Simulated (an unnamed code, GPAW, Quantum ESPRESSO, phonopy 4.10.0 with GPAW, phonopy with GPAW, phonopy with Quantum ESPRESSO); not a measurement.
## K: heat capacity C_V against temperature, fitted and tested on a withheld row

System: K, 1 K in the cell, space group Fm-3m. Cell as run: a = 4.497, b = 4.497, c = 4.497 Å, angles 60.0, 60.0, 60.0°, 1 atoms.

Method: DFT LDA, scalar-relativistic, plane waves, GPAW PAW setups (phonopy 4.10.0 with GPAW 26.7.0). Settings shared by all rows: cutoff 500 eV, smearing width 0.1 eV, 5×5×5 k-mesh, own relaxed cell on, 2×2×2 supercell, displacement 0.02 Å, n displaced cells 1. These are harmonic frequencies at zero temperature: anharmonic shifts and linewidths and thermal expansion are left out. The structure comes from a database and need not be the phase that is stable at ambient conditions.

Harmonic thermodynamic functions per atom, summed by phonopy over a mesh off the zone centre; melting is ignored.

Results; the value marked ? is withheld:

| temperature (K) | heat capacity C_V (J/mol-atom/K) |
| --- | --- |
| 0 | 0.00 |
| 50 | 20.10 |
| 100 | 23.57 |
| 200 | ? |
| 300 | 24.78 |
| 400 | 24.85 |
| 500 | 24.89 |
| 600 | 24.90 |
| 700 | 24.91 |
| 800 | 24.92 |
| 900 | 24.93 |
| 1000 | 24.93 |

Fit the rows given and predict the heat capacity C_V at temperature = 200 K.

**Law.** At high temperature the harmonic heat capacity approaches 3R as C_V = 3R (1 − Θ²/20T² + b/T⁴), a parabola in 1/T², with Θ the second-moment Debye temperature. Only rows above 0.85 × 3R are used. In symbols, C_V = c0 + c1 w + c2 w², w = 10⁴/T², with heat capacity C_V in J/mol-atom/K.

**Fit.** Least squares on 9 rows gives c0 = 24.9445, c1 = -1.4956 and c2 = 0.12107.

| temperature (K) | w | computed | fit | computed − fit |
| --- | --- | --- | --- | --- |
| 100 | 1 | 23.57 | 23.570 | 0.000 |
| 300 | 0.11111 | 24.78 | 24.780 | 0.000 |
| 400 | 0.0625 | 24.85 | 24.851 | -0.001 |
| 500 | 0.04 | 24.89 | 24.885 | 0.005 |
| 600 | 0.027778 | 24.90 | 24.903 | -0.003 |
| 700 | 0.020408 | 24.91 | 24.914 | -0.004 |
| 800 | 0.015625 | 24.92 | 24.921 | -0.001 |
| 900 | 0.012346 | 24.93 | 24.926 | 0.004 |
| 1000 | 0.01 | 24.93 | 24.930 | 0.000 |

The intercept, 24.94, stands against 3R = 24.94 J/(mol K). From the linear term, Θ = √(−20 × 10⁴ c1 / c0) = 110 K.

**Prediction.** At temperature = 200 K, w = 0.25, so the law predicts 24.578 J/mol-atom/K. The computed value is 24.59 J/mol-atom/K, 0.012 above the prediction (under 0.1 % of it). The row lies between fitted rows, so this is an interpolation. The miss is 4.2 times the rms residual of the fit, 0.003.

Run time: 95 s on 4 MPI ranks of Arm Neoverse V2, shared host (GPAW, forces on displaced supercells, LDA, K, 1 atom in the unit cell, k-mesh 5×5×5, supercell 2×2×2).

[Hosts, paths, dates, database ids (printed as entryN), source tags and the programs' standing remarks are cut or masked in the printed files.]

[This study's Quantum ESPRESSO runs used version 7.5.]
